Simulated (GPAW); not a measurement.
Records of electronic-structure calculations.

```json
{"subject": "How CaS (Oldhamite) absorbs and reflects light", "lattice_ang": [[0.0, 2.843, 2.843], [2.843, -0.0, 2.843], [2.843, 2.843, -0.0]], "atoms": [["Ca", 0.0, 0.0, 0.0], ["S", 0.5, 0.5, 0.5]], "method": "DFT, LDA, plane-wave PAW (GPAW data sets), scalar-relativistic, RPA, optical limit (and 2 further levels or steps)", "program": "GPAW 26.7.0", "settings_of_one_run": "response mesh 16×16×16, line width 0.15 eV, local field cutoff 30 eV, cutoff 400 eV, RPA kernel", "cost": "3 runs, 95 s in all on 1 thread of Arm Neoverse V1, shared host (the runs of this entry)", "notes": "The database entry behind the starting cell differs from later determinations by our own check (0.1 to 0.3 % short, probably kX units). Excitons and phonon-assisted transitions are missing; LDA gaps are as a rule too small, which pulls the onset down and ε∞ up. Distinct maxima of Im ε, read by a parabola through the highest points, lie at 5.38 eV (5.9), 6.02 eV (6.5), 6.50 eV (6.1) and 7.37 eV (6.2).", "results": {"electronic_dielectric_constant_eps_infinity_mean_over_x_y_and_z_by_symmetry_where_fewer_were_run_rpa": "4.98", "main_peak_of_im_epsilon_first_axis": "6.02 eV"}}
```

[Machine, clock and banner lines and Python warnings are left out of the logs.]

[Logs are printed without paths, hosts, clocks, repeated set-up lines and the standing remarks that a program may print on its own settings, such as how far it seeks lower states.]

[Hosts, paths, dates, database ids (printed as entryN), source tags and the programs' standing remarks are cut or masked in the printed files.]
